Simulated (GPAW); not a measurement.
Consider Cu3N (Pm-3m).

```xyz
4
Lattice="3.8070 0.0000 0.0000 0.0000 3.8070 0.0000 0.0000 0.0000 3.8070" Properties=species:S:1:pos:R:3 pbc="T T T"
Cu    0.0000    0.0000    1.9035
Cu    0.0000    1.9035    0.0000
Cu    1.9035    0.0000    0.0000
N     0.0000    0.0000    0.0000
```

Absorber: atom 1, with 2 N at 1.90 Å (linear, site symmetry 4/mmm). Method: GPAW, PBE, full core hole (charged cell), 16-atom cell with 6.6 Å between holes, 4×4×4 k points, dipole transitions, Gaussian full width 1.55 eV up to 4 eV, rising linearly to 3.5 eV at 25 eV.

The database entry behind the starting cell differs from later determinations by our own check (0.1 to 0.3 % short, probably kX units), so it need not match the best structure at ambient conditions.

Where do the maxima of the Cu K edge fall?

Main maxima up to 30 eV above the zero (height): 2.6 eV (0.70), 7.2 eV (1.24), 15.4 eV (1.34) and 18.4 eV (1.38). A K edge sees empty p states on the absorber. The total-energy difference plus the lowest empty eigenvalue puts the zero at 9010.23 eV. One term is added: -29.93 eV, since the hole is spin-paired here and a spin-polarised one costs that much less in the free atom (computed apart). The photon energy is then 8980.30 eV. The tabulated edge of the element is 8979 eV. The functional and the charged cell's background leave an error of a few eV in such absolute values.

The Cu K spectrum (energy from the lowest empty level; intensity scaled to a mean of 1 over the first 20 eV):

```
E (eV)  intensity
  -2.0       0.00
  -1.5       0.00
  -1.0       0.01
  -0.5       0.04
   0.0       0.11
   0.5       0.23
   1.0       0.37
   1.5       0.49
   2.0       0.61
   2.5       0.69
   3.0       0.68
   3.5       0.62
   4.0       0.61
   4.5       0.61
   5.0       0.60
   5.5       0.64
   6.0       0.80
   6.5       1.04
   7.0       1.22
   7.5       1.22
   8.0       1.09
   8.5       0.96
   9.0       0.89
   9.5       0.90
  10.0       0.92
  10.5       0.95
  11.0       1.01
  11.5       1.10
  12.0       1.20
  12.5       1.24
  13.0       1.24
  13.5       1.24
  14.0       1.26
  14.5       1.30
  15.0       1.33
  15.5       1.34
  16.0       1.33
  16.5       1.32
  17.0       1.32
  17.5       1.35
  18.0       1.37
  18.5       1.38
  19.0       1.37
  19.5       1.33
  20.0       1.29
  20.5       1.27
  21.0       1.24
  21.5       1.22
  22.0       1.19
  22.5       1.16
  23.0       1.12
  23.5       1.09
  24.0       1.06
  24.5       1.03
  25.0       1.01
  25.5       0.97
  26.0       0.93
  26.5       0.88
  27.0       0.83
  27.5       0.80
  28.0       0.78
  28.5       0.78
  29.0       0.78
  29.5       0.80
  30.0       0.82
  30.5       0.83
  31.0       0.83
  31.5       0.84
  32.0       0.83
```

The script folds with a Gaussian, whereas the core hole's own line is a Lorentzian, so the onset is too steep and the first peak too high. The mesh is coarse (0.29 Å⁻¹ between points), so small maxima may be mesh ripples. Lifetime broadening is put in by hand, and intensities beyond about 20 eV depend on it and on the partial waves. The structure is a published determination, not relaxed.

Run times and hardware (GPAW, PBE, Cu3N, cutoff 500 eV), all on 4 MPI ranks of Arm Neoverse V2, shared host:

| run | atoms | k-mesh | spectrum's k-mesh | empty bands | core hole | wall time |
| --- | --- | --- | --- | --- | --- | --- |
| SCF | 4 | 7×7×7 | – | – | – | 8.5 s |
| core-level spectrum | 16 | 4×4×4 | 4×4×4 | 134 | FCH | 3.7 min |

[Banner, clock and machine lines of the logs are left out without a mark of their own.]

[Logs are printed without paths, hosts, clocks, repeated set-up lines and the standing remarks that a program may print on its own settings, such as how far it seeks lower states.]

[Hosts, paths, dates, database ids (printed as entryN), source tags and the programs' standing remarks are cut or masked in the printed files.]

[Lists of maxima count a maximum above −3 eV only where it reaches 4 % of the highest in the window and stands out from its surroundings by 2 % of it (1.5 % where it reaches 55 %); shoulders and weaker maxima are passed over, and of the rest the first, up to two pre-edge ones and the few strongest are named.]
